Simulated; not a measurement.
**What other settings do to the phonons of YbC2 (I4/mmm)**

Which inputs matter for the phonons of YbC2 (I4/mmm), and which break the run?

Method: DFT PBEsol, scalar-relativistic, plane waves, PAW.

### 1. The structure

It takes space group I4/mmm (No. 139, tetragonal). Conventional cell: a = 3.608 Å, b = 3.608 Å, c = 6.107 Å, α = 90.00°, β = 90.00°, γ = 90.00°. Nearest to Yb lie 10 C at 2.41 to 2.63 Å. Nearest to C lie 1 C at 1.28 Å and 5 Yb at 2.41 to 2.63 Å. Farther neighbours are not listed.

### 2. Modes at Γ

The cell comes from relaxations at this level that are not shown. The zone centre comes first: it holds the modes that light can see, as far as symmetry allows. No field response is asked, since the mesh shows no gap.

input.yaml reads:

```yaml
crystal:
  lattice:
    - [-1.8041165985, 1.8041165985, 3.0536967052]
    - [1.8041165985, -1.8041165985, 3.0536967052]
    - [1.8041165985, 1.8041165985, -3.0536967052]
  atoms:
    - { symbol: Yb, position: [0.0, 0.0, 0.0] }
    - { symbol: C, position: [0.6050897789, 0.6050897789, 0.0] }
    - { symbol: C, position: [0.3949102211, 0.3949102211, 0.0] }
kpoints:
  mp_grid: { grid: [16, 16, 16] }
hamiltonian:
  xc: pbesol
scf:
  occupations: { method: methfessel_paxton, width: 0.2 }
output:
  eigenvalues: true
phonons:
  method: dfpt
```

Command:

```
$ dft run input.yaml --threads 8 --pin off --max-ram 14336MiB --backend cpu --events-out ev --progress --plain --runs-dir out
```

Numbers of over 12 decimals in the logs are rounded to 6 here.

What it wrote:

```text
zone centre: on kpoints.mp_grid the ground state, and the responses unless they are solved on pairs of k-points, stand on 621 of the mesh's 4096 k-points, reduced under 4 symmetry operations, with k and −k counted as one. Each operation leaves every solved displacement unchanged or reverses it
Engine: dft, x86_64-unknown-linux-gnu
Pseudopotentials: kind: paw
Pseudopotential: Yb, paw, valence charge 24, recommended cutoff 420 eV (normal), Yb.paw
Pseudopotential: C, paw, valence charge 4, recommended cutoff 420 eV (normal), C.paw
Functional definition: PBEsol
  exchange = pbesol_x
  correlation = pbesol_c
Crystal: 3 atoms, lattice volume = 39.757 Å³
Basis set: ecut = 420 eV, 767 PW (Γ), exchange–correlation on 54×54×54 points (8 copies of the dense FFT grid, shifted against one another)
Bands: 20, of which v1, the nominal top of the filled ones, is band 16 counted from 1 (15 counted from 0)
Symmetry: 16 space group operations
k-points: 621 of 4096 (irreducible under 4 space group operations, time reversal used)
Non-local potential: Yb, projectors of the file, l = 0: 3, l = 1: 2, l = 2: 2, l = 3: 3
Non-local potential: C, projectors of the file, l = 0: 2, l = 1: 2, l = 2: 1
PAW form: soft (Blöchl's): semilocal exchange-correlation on the pseudo side does not see the compensation charge
PAW frozen core: Yb, regenerated for the run's functional, and the local potential with it (the file was generated under x = pbe(κ = 0.804, μ = 0.219515), c = pbe(β = 0.066725))
PAW frozen core: C, regenerated for the run's functional, and the local potential with it (the file was generated under x = pbe(κ = 0.804, μ = 0.219515), c = pbe(β = 0.066725))
PAW one-centre angular grid: Yb, 590 points (default); XC on 64 Gauss nodes
PAW one-centre angular grid: C, 110 points (default); XC on 64 Gauss nodes
Initial density: superposition of atomic densities (chi_scale 0.1, normalization cell)
Initial wavefunctions: pseudopotential atomic-orbital guess
Functional: x = pbesol(κ = 0.804, μ = 0.123457), c = pbesol(β = 0.046)
SCF iter   1: F=—  HF=-14174.850341 eV  |F-HF|=—  |Δ(HF+E_count)|=         —  Δρ=3.71e-1  dr2=5.97e1  ethr=3.10e-3  ⟨swp⟩=4.8  Hψ=59540  notcnv=0
preconditioner: auto → Kerker (q_TF=auto, 2.631 Å⁻¹)  [metal: Δε(μ)=0.001 eV  Ē_g=10.568 eV  σ=0.200 eV  W_gap=0.00  n_scr=14 (ndim 8)  ℏωp=32.3 eV  f_vac=0.000  D(μ)=19.14/eV (n_scr^D=548)]
SCF iter   2: F=—  HF=-14172.683303 eV  |F-HF|=—  |Δ(HF+E_count)|=    2.17e0  S|Δr|=    0.00e0  Δρ=2.51e-1  dr2=2.61e1  ethr=3.10e-3  ⟨swp⟩=2.8  Hψ=27620  notcnv=0
SCF iter   3: F=—  HF=-14171.943848 eV  |F-HF|=—  |Δ(HF+E_count)|=   7.39e-1  S|Δr|=    0.00e0  Δρ=1.89e-1  dr2=1.45e1  ethr=3.10e-3  ⟨swp⟩=2.9  Hψ=30988  notcnv=0
SCF iter   4: F=—  HF=-14170.553175 eV  |F-HF|=—  |Δ(HF+E_count)|=    1.39e0  S|Δr|=    0.00e0  Δρ=4.66e-2  dr2=5.21e-1  ethr=3.10e-3  ⟨swp⟩=2.9  Hψ=28336  notcnv=0
SCF iter   5: F=—  HF=-14170.269528 eV  |F-HF|=—  |Δ(HF+E_count)|=   2.84e-1  S|Δr|=    0.00e0  Δρ=2.59e-2  dr2=1.06e-1  ethr=1.63e-3  ⟨swp⟩=1.3  Hψ=17661  notcnv=0
SCF iter   6: F=—  HF=-14170.118329 eV  |F-HF|=—  |Δ(HF+E_count)|=   1.51e-1  S|Δr|=    0.00e0  Δρ=8.35e-3  dr2=1.46e-2  ethr=3.32e-4  ⟨swp⟩=2.3  Hψ=23477  notcnv=0
SCF iter   7: F=—  HF=-14170.116464 eV  |F-HF|=—  |Δ(HF+E_count)|=   1.87e-3  S|Δr|=    0.00e0  Δρ=4.42e-3  dr2=2.59e-3  ethr=4.57e-5  ⟨swp⟩=1.5  Hψ=17970  notcnv=0
SCF iter   8: F=—  HF=-14170.114975 eV  |F-HF|=—  |Δ(HF+E_count)|=   1.49e-3  S|Δr|=    0.00e0  Δρ=3.02e-3  dr2=1.21e-3  ethr=8.10e-6  ⟨swp⟩=2.1  Hψ=19199  notcnv=0
SCF iter   9: F=—  HF=-14170.115079 eV  |F-HF|=—  |Δ(HF+E_count)|=   1.05e-4  S|Δr|=    0.00e0  Δρ=3.30e-3  dr2=1.18e-3  ethr=3.80e-6  ⟨swp⟩=2.7  Hψ=21094  notcnv=0
SCF iter  10: F=—  HF=-14170.114642 eV  |F-HF|=—  |Δ(HF+E_count)|=   4.37e-4  S|Δr|=    0.00e0  Δρ=1.64e-3  dr2=3.34e-4  ethr=3.68e-6  ⟨swp⟩=1.0  Hψ=12445  notcnv=0
SCF iter  11: F=—  HF=-14170.114575 eV  |F-HF|=—  |Δ(HF+E_count)|=   6.74e-5  S|Δr|=    0.00e0  Δρ=1.06e-3  dr2=1.36e-4  ethr=1.04e-6  ⟨swp⟩=1.3  Hψ=12776  notcnv=0
SCF iter  12: F=—  HF=-14170.114520 eV  |F-HF|=—  |Δ(HF+E_count)|=   5.45e-5  S|Δr|=    0.00e0  Δρ=3.81e-4  dr2=1.88e-5  ethr=4.25e-7  ⟨swp⟩=1.1  Hψ=12534  notcnv=0
SCF iter  13: F=—  HF=-14170.114513 eV  |F-HF|=—  |Δ(HF+E_count)|=   6.93e-6  S|Δr|=    0.00e0  Δρ=5.59e-5  dr2=4.98e-7  ethr=5.89e-8  ⟨swp⟩=2.0  Hψ=15323  notcnv=0
SCF iter  14: F=—  HF=-14170.114513 eV  |F-HF|=—  |Δ(HF+E_count)|=   4.13e-7  S|Δr|=    0.00e0  Δρ=6.94e-6  dr2=1.46e-8  ethr=1.56e-9  ⟨swp⟩=2.2  Hψ=21603  notcnv=0
SCF iter  15: F=—  HF=-14170.114513 eV  |F-HF|=—  |Δ(HF+E_count)|=   1.15e-9  S|Δr|=    0.00e0  Δρ=1.81e-6  dr2=1.30e-9  ethr=4.57e-11  ⟨swp⟩=2.3  Hψ=19817  notcnv=0
SCF iter  16: F=—  HF=-14170.114513 eV  |F-HF|=—  |Δ(HF+E_count)|=  8.00e-11  S|Δr|=    0.00e0  Δρ=1.38e-6  dr2=4.23e-10  ethr=4.08e-12  ⟨swp⟩=2.2  Hψ=20225  notcnv=0
SCF iter  17: F=—  HF=-14170.114513 eV  |F-HF|=—  |Δ(HF+E_count)|=  9.28e-11  S|Δr|=    0.00e0  Δρ=3.28e-7  dr2=3.29e-11  ethr=1.32e-12  ⟨swp⟩=2.4  Hψ=22507  notcnv=0
SCF iter  18: F=-14170.114513 eV  HF=-14170.114513 eV  |F-HF|=1.82e-12  |Δ(HF+E_count)|=    0.00e0  S|Δr|=    0.00e0  Δρ=1.46e-7  dr2=4.11e-12  ethr=1.00e-12  ⟨swp⟩=7.1  Hψ=69739  notcnv=0
SCF 1 converged in 18 iterations: F = -14170.114513 eV  dr2 = 4.11e-12
  greatest PAW one-centre occupation: 0.997 electrons in one spin orbital (limit 2), on the Yb atom at site 0 (counted from 0), in its partial waves of l = 0
DFPT response loops at Γ: preconditioner auto → Kerker (q_TF=auto, 2.631 Å⁻¹) (partly filled bands, converged f_vac=0.000); β = 1.00, the filter's whole step (`scf.mixing.beta` (0.50) is not read by the response loops under this deck's `scf.mixing.preconditioner`; to damp them name `kerker` or `kerker_dos`, under which they read `scf.mixing.beta`, and type it under 1.00, their step now; both keys bind the ground state too); Broyden in place of MSR1
SCF converged after 18 iterations
Stability not checked: this state was not tested for a lower state beside it, because cold or Methfessel-Paxton smearing, or corrected tetrahedra, fill the levels in a way that the test cannot read (fill_not_monotonic; see scf.lower_state_search)
Free energy (F): -14170.114513 eV
Harris-Foulkes:  -14170.114513 eV  (|F-HF|=1.82e-12)
Internal energy: -14170.194257 eV  (E = F + TS)
E sigma→0 (E₀):  -14170.134449 eV
Entropy (-TS):   0.079744 eV (26.581 meV/atom)
Fermi energy:    12.413017 eV
--- Per-component energies (eV) ---
  E_band       = 90.462404
  E_kinetic    = 539.038478
  E_local      = -5991.172015  (includes V_loc(G=0)·N_el)
  E_nonlocal   = 591.413667
  E_hartree    = 2579.541885
  E_xc         = -261.135482
  E_vxc        = -326.182699  (∫ρ·V_xc dr)
  E_paw        = -7416.415614  (= ΣΔE_a)
  E_vpaw       = 118.281158  (= ΣTr[D̂ρ^β])
  E_aug_tail   = 0.000015  (compensation charges beyond the density's cutoff)
  E_ewald      = -4212.636587
  E_core_change = 1.171395  (= ΣΔE_core)
  E_smearing   = 0.079744  (= −TS)
  E_closure    = 0.000000  (closes the sum)
  Σ components = -14170.114513   (vs F -14170.114513, Δ=0.00e0)
--- Band table (eV; the first three rows and the last of 621) ---
  k-point 0: bands = [... 12 lower, 12.2204, 12.4326, 12.5254, 12.5254, 13.1603, 13.1603, 14.6570, 16.4976]
  k-point 1: bands = [... 12 lower, 12.2177, 12.3735, 12.4609, 12.4811, 13.0396, 13.4666, 14.9092, 16.7360]
  k-point 2: bands = [... 12 lower, 12.2092, 12.3272, 12.3569, 12.4015, 12.7482, 14.1868, 15.5780, 17.1207]
  k-point 620: bands = [... 12 lower, 12.1644, 12.2101, 12.4230, 12.4230, 13.1126, 16.9609, 17.7894, 17.7894]
--- Phonons (Γ-DFPT): 4 representative perturbations + reference, on 621 of 4096 k-points (Σ response iterations 21) ---
  k mesh reduced under 4 symmetry operations, with k and −k counted as one. Each operation leaves every solved displacement unchanged or reverses it
  ASR residual: 3.533e-5 → 0.000e0 eV/Å²; symmetrization residual: 3.381e-6 eV/Å²
  ASR residual per site (eV/Å²): 3.53e-5 1.07e-5 1.07e-5
  Γ frequencies (cm⁻¹): 0.00 0.00 0.00 276.80 276.80 362.64 425.07 425.07 1704.75
  non-analytic LO–TO correction: not included (Born effective charges unavailable; polar crystals: no LO–TO splitting at Γ)
```

Run time: 38 s. Hardware: 8 threads of Intel Xeon Platinum 8375C at 2.90GHz (Ice Lake), shared host; peak memory 1.8 GiB; 4.1 min of CPU time.

This step gave:

```
volume per atom                                         : 13.25 Å³
gap on the k-mesh                                       : 0 eV
sum-rule residual before enforcement                    : 3.53e-5 eV/Å²
point group                                             : 4/mmm
highest optical mode at the zone centre (no LO-TO term) : 1705 cm⁻¹
lowest optical zone-centre mode                         : 276.8 cm⁻¹
```

Patterns of degenerate modes are one choice out of their space. The modes at Γ (shares of kinetic energy by element, %):

| mode | frequency (cm⁻¹) | symmetry | Yb % | C % |
| --- | --- | --- | --- | --- |
| 1 | 0.0 | acoustic | 88 | 12 |
| 2 | 0.0 | acoustic | 88 | 12 |
| 3 | 0.0 | acoustic | 88 | 12 |
| 4 | 276.8 | Eu | 12 | 88 |
| 5 | 276.8 | Eu | 12 | 88 |
| 6 | 362.6 | A2u | 12 | 88 |
| 7 | 425.1 | Eg | 0 | 100 |
| 8 | 425.1 | Eg | 0 | 100 |
| 9 | 1704.8 | A1g | 0 | 100 |

Displacements in mode 5 (276.8 cm⁻¹), the largest set to 1:
```
Yb1 -0.14  0.00  0.00
C2   1.00  0.00  0.00
C3   1.00  0.00  0.00
```

Displacements in mode 8 (425.1 cm⁻¹), the largest set to 1:
```
Yb1  0.00  0.00  0.00
C2   1.00 -0.04  0.00
C3  -1.00  0.04  0.00
```

Before it was imposed, the acoustic sum rule was missed by 3.5e-5 eV/Å². Small misses are needed for a sound result but don't prove that mesh and cutoff are converged. The lowest optical mode is real, 277 cm⁻¹.

### 3. Phonons on a q mesh

Stability and thermal properties need the whole zone. Linear response on a 4×4×4 q mesh gives force constants as far as a supercell of that size would.

Edit input.yaml of step 2 so:

```diff
@@ -19 +19,10 @@
   method: dfpt
+  qmesh: [4, 4, 4]
+  temperatures: { t_max: 1000, t_step: 50 }
+  qpath:
+    path:
+      - [[0.0, 0.0, 0.0], [0.0, 0.0, 0.5], [0.25, 0.25, 0.25], [0.0, 0.5, 0.0], [0.0, 0.0, 0.0], [0.5, 0.5, -0.5], [0.33726044, 0.66273956, -0.33726044]]
+      - [[-0.33726044, 0.33726044, 0.33726044], [0.0, 0.0, 0.0]]
+      - [[0.0, 0.0, 0.5], [-0.17452089, 0.17452089, 0.5]]
+      - [[0.5, 0.5, -0.17452089], [0.5, 0.5, -0.5]]
+    npoints: 10
```

What it wrote:

```text
Warning: phonons: the dynamical matrix that this run interpolates holds no multipole term above the dipole-dipole one, and a site of this crystal is no centre of inversion, so its interpolated transverse optical and acoustic branches and sound speeds can stay off near Gamma, and the density of states and the thermodynamics with them. What a run solves at a wave vector of phonons.qpoints, Gamma apart, where the deck admits one, is free of this, and under fd what a larger phonons.supercell samples
[...]
Crystal: 3 atoms, lattice volume = 39.757 Å³
Basis set: ecut = 420 eV, 767 PW (Γ), exchange–correlation on 54×54×54 points (8 copies of the dense FFT grid, shifted against one another)
Bands: 20, of which v1, the nominal top of the filled ones, is band 16 counted from 1 (15 counted from 0)
Symmetry: 16 space group operations
k-points: 349 of 4096
[...]
SCF iter   1: F=—  HF=-14174.850387 eV  |F-HF|=—  |Δ(HF+E_count)|=         —  Δρ=3.71e-1  dr2=5.97e1  ethr=3.10e-3  ⟨swp⟩=4.9  Hψ=33091  notcnv=0
[...]
SCF iter  18: F=-14170.114513 eV  HF=-14170.114513 eV  |F-HF|=7.28e-12  |Δ(HF+E_count)|=  3.64e-12  S|Δr|=    0.00e0  Δρ=1.47e-7  dr2=4.14e-12  ethr=1.00e-12  ⟨swp⟩=7.0  Hψ=38724  notcnv=0
SCF 1 converged in 18 iterations: F = -14170.114513 eV  dr2 = 4.14e-12
[...]
iter 1 solved again at ethr=1.46e-7 eV; its pass at ethr=3.10e-3 eV (dr2=4.66e-5 eV) is discarded
SCF iter   1: F=—  HF=-14170.114513 eV  |F-HF|=—  |Δ(HF+E_count)|=         —  Δρ=8.11e-7  dr2=2.25e-10  ethr=1.46e-7  ⟨swp⟩=4.2  Hψ=56439  notcnv=0
eigensolver tolerance schedule: the retry pair's looser diagonalisation over-reported the residual by 206975.96 of it (diagonalisation noise at an unbounded share of the residual, at the tolerance the schedule requests for it); recorded, not acted on — ethr = c·dr2/N_el stays at c = 1.0e-1
[...]
SCF iter   2: F=—  HF=-14170.114513 eV  |F-HF|=—  |Δ(HF+E_count)|=   2.26e-7  S|Δr|=    0.00e0  Δρ=1.37e-6  dr2=2.13e-10  ethr=1.00e-12  ⟨swp⟩=4.7  Hψ=24551  notcnv=0
[...]
SCF iter   5: F=-14170.114513 eV  HF=-14170.114513 eV  |F-HF|=9.09e-12  |Δ(HF+E_count)|=  1.82e-12  S|Δr|=    0.00e0  Δρ=1.42e-7  dr2=5.71e-12  ethr=1.00e-12  ⟨swp⟩=3.9  Hψ=19906  notcnv=0
SCF 2 converged in 5 iterations: F = -14170.114513 eV  dr2 = 5.71e-12
phonons: the bands overlap, so this run is a metal and interpolates without the dipole-dipole term. If the crystal is really an insulator or semiconductor, its LO-TO splitting is missing
NSCF: frozen V_eff on 349 k-points
[...]
DFPT response loops at q = (0, 0, 0) (fractional): preconditioner auto → Kerker (q_TF=auto, 2.631 Å⁻¹) (partly filled bands, converged f_vac=0.000); β = 1.00, the filter's whole step (`scf.mixing.beta` (0.50) is not read by the response loops under this deck's `scf.mixing.preconditioner`; to damp them name `kerker` or `kerker_dos`, under which they read `scf.mixing.beta`, and type it under 1.00, their step now; both keys bind the ground state too); Broyden in place of MSR1
[...]
SCF converged after 18 iterations
[...]
Free energy (F): -14170.114513 eV
[...]
Internal energy: -14170.194257 eV  (E = F + TS)
E sigma→0 (E₀):  -14170.134449 eV
Entropy (-TS):   0.079744 eV (26.581 meV/atom)
Fermi energy:    12.413017 eV
[...]
--- Band table (eV; the first three rows and the last of 349) ---
  k-point 0: bands = [... 12 lower, 12.2204, 12.4326, 12.5254, 12.5254, 13.1603, 13.1603, 14.6570, 16.4976]
  k-point 1: bands = [... 12 lower, 12.2177, 12.3735, 12.4609, 12.4811, 13.0396, 13.4666, 14.9092, 16.7360]
  k-point 2: bands = [... 12 lower, 12.2092, 12.3272, 12.3569, 12.4015, 12.7482, 14.1868, 15.5780, 17.1207]
  k-point 348: bands = [... 12 lower, 12.1644, 12.2101, 12.4230, 12.4230, 13.1126, 16.9609, 17.7894, 17.7894]
--- Phonons (Γ-DFPT): 4 representative perturbations + reference (Σ response iterations 13) ---
  ASR residual: 3.674e-5 → 0.000e0 eV/Å²; symmetrization residual: 1.601e-7 eV/Å²
  ASR residual per site (eV/Å²): 3.67e-5 7.66e-6 7.66e-6
  Γ frequencies (cm⁻¹): 0.00 0.00 0.00 276.80 276.80 362.64 425.07 425.07 1704.75
--- Phonons (arbitrary-q DFPT): 13 irreducible q on the 4×4×4 mesh ---
  q = [0.0000, 0.0000, 0.0000] (star 1, of the zone-centre solve; hermiticity 4.80e-9, symmetrization 3.48e-14): -0.00 0.00 0.00 276.80 276.80 362.64 425.07 425.07 1704.75
  q = [0.0000, 0.0000, 0.2500] (star 4, 4 solved perturbations in 6672 linear systems a pass and spin channel, the states on 2176 of 4096 k-point pairs; hermiticity 1.57e-8, symmetrization 1.77e-13): 32.77 71.70 103.15 291.82 345.56 351.42 376.20 422.19 1689.70
[...]
q = [0.0000, 0.2500, 0.0000] (star 8, 6 solved perturbations on 2176 of 4096 k-point pairs; hermiticity 1.35e-8, symmetrization 1.86e-14): 63.76 85.35 87.63 290.33 320.15 363.41 398.97 405.80 1690.06
[...]
sum rule: each row above includes the acoustic sum rule's correction from the zone centre's row sums; it moved no ω² by more than (0.42 cm⁻¹)²
  mesh force constants: q→R imaginary residual 2.05e-19; ASR residual 3.674e-5 → 0.000e0 eV/Å²; symmetrization residual 1.421e-14 eV/Å²
  interpolated dispersion: 94 rows × 9 modes
  density of states and harmonic sums: on the 20×20×24 q-mesh, interpolated from the force constants of a 4×4×4 supercell (no non-analytic term)
  largest difference from the sums on the solved wave vectors: F 1.24e-2 eV, S 1.64e-5 and C_V 4.01e-6 eV/K
  zero-point energy: 0.229194 eV/cell   skipped modes (ω ≤ 0): 3   left out of the sums: 3.47e-5 of the cell's modes: C_V's classical limit lies that fraction below 3 k_B per atom; for a crystal, a wire or a layer, F and S can be off by more, and a phonons.interpolated_qmesh denser along its periods is the remedy for the sampling
```

The job ended after 16 min (8 threads; peak memory 8.1 GiB).

Numbers from this step:

| Property | Result |
| --- | --- |
| sum-rule residual before enforcement | 3.67e-5 eV/Å² |
| lowest frequency on the path | 0 cm⁻¹ |
| highest frequency on the path or at a solved wavevector | 1705 cm⁻¹ |
| mean frequency | 410.8 cm⁻¹ |
| Debye temperature (second moment) | 1155 K |
| logarithmic mean frequency | 261.5 cm⁻¹ |
| lowest mode on the q mesh (acoustic modes at Γ apart) | 32.77 cm⁻¹ |
| zero-point energy per atom | 76.4 meV |
| heat capacity at 300 K | 19.27 J/(mol atoms K) |
| vibrational entropy at 300 K | 23.90 J/(mol atoms K) |
| edges of the widest gap between branches, on path and mesh | 425.1, 1675 cm⁻¹ |

Frequencies (cm⁻¹) solved at each irreducible wavevector; negative means imaginary. Frequencies by wavevector, by row:

| q in reciprocal lattice units | star | mode 1 | mode 2 | mode 3 | mode 4 | mode 5 | mode 6 | mode 7 | mode 8 | mode 9 |
| --- | --- | --- | --- | --- | --- | --- | --- | --- | --- | --- |
| 0 0 0 | 1 | 0 | 0 | 0 | 276.8 | 276.8 | 362.6 | 425.1 | 425.1 | 1705 |
| 0 0 0.25 | 4 | 32.8 | 71.7 | 103.2 | 291.8 | 345.6 | 351.4 | 376.2 | 422.2 | 1690 |
| 0 0 -0.5 | 2 | 60.8 | 98.8 | 110.6 | 283 | 298.1 | 358 | 358.8 | 420.3 | 1685 |
| 0 0.25 0 | 8 | 63.8 | 85.3 | 87.6 | 290.3 | 320.1 | 363.4 | 399 | 405.8 | 1690 |
| 0 0.25 0.25 | 16 | 95.9 | 97.8 | 112.4 | 306.3 | 316.1 | 360.1 | 364.3 | 402.7 | 1682 |
| 0 -0.5 0 | 4 | 87.1 | 119.3 | 126.4 | 317.8 | 348.1 | 359.4 | 372.7 | 374.7 | 1682 |
| 0 -0.5 0.25 | 8 | 76.8 | 104.6 | 124.5 | 289.1 | 336.2 | 364 | 375.2 | 384.1 | 1682 |
| 0.25 0.25 0.25 | 2 | 100.3 | 100.3 | 122.2 | 295.7 | 295.7 | 374.9 | 392.6 | 392.6 | 1675 |
| 0.25 0.25 -0.25 | 2 | 36.8 | 36.8 | 125.5 | 276.6 | 276.6 | 372.1 | 378.7 | 378.7 | 1689 |
| 0.25 -0.5 -0.5 | 8 | 78.4 | 98.1 | 110.2 | 298.8 | 308.7 | 337.3 | 352.1 | 361.6 | 1691 |
| 0.25 -0.25 0.25 | 4 | 48.2 | 88 | 119.8 | 313 | 340 | 359.1 | 363.2 | 383.9 | 1688 |
| 0.25 -0.25 -0.5 | 4 | 71 | 92.4 | 108.2 | 277.8 | 329.7 | 338.8 | 339.9 | 375.1 | 1691 |
| -0.5 -0.5 -0.5 | 1 | 68.2 | 68.2 | 91.2 | 271.1 | 271.1 | 315.7 | 315.7 | 349.4 | 1701 |

Symmetry leaves 13 wavevectors to solve. The lowest mode among them, the acoustic zeros apart, lies at q = (0, 0, 0.25) and is real, 32.8 cm⁻¹.

### 4. Test: Raman by displacements

The change under test: Raman by displacements. Against the base run the input also has a cap on SCF iterations.

input.yaml, the sections that differ from step 3:

```yaml
scf:
  occupations: { method: methfessel_paxton, width: 0.2 }
  max_iter: 70
phonons:
  method: fd
  supercell: [1, 1, 1]
  raman: true
# crystal, kpoints, hamiltonian, output: as in step 3
```

What it wrote:

```text
Error: invalid value for `phonons.raman`: set with method: fd — Raman tensors are formed of the response to a field inside a basis, which finite displacements do not solve; remove raman or use method: dfpt
```

Elapsed: 0.02 s, on 8 threads; peak memory 0.043 GiB.

The input was rejected at the start.

The program's message: “Error: invalid value for `phonons.raman`: set with method: fd — Raman tensors are formed of the response to a field inside a basis, which finite displacements do not solve; remove raman or use method: …”

The fault put into the input: Raman tensors asked of finite displacements.

[end of part 1 of 2]

[Logs are printed without paths, hosts, clocks, repeated set-up lines and the standing remarks that a program may print on its own settings, such as how far it seeks lower states.]

[Hosts, paths, dates, database ids (printed as entryN), source tags and the programs' standing remarks are cut or masked in the printed files.]
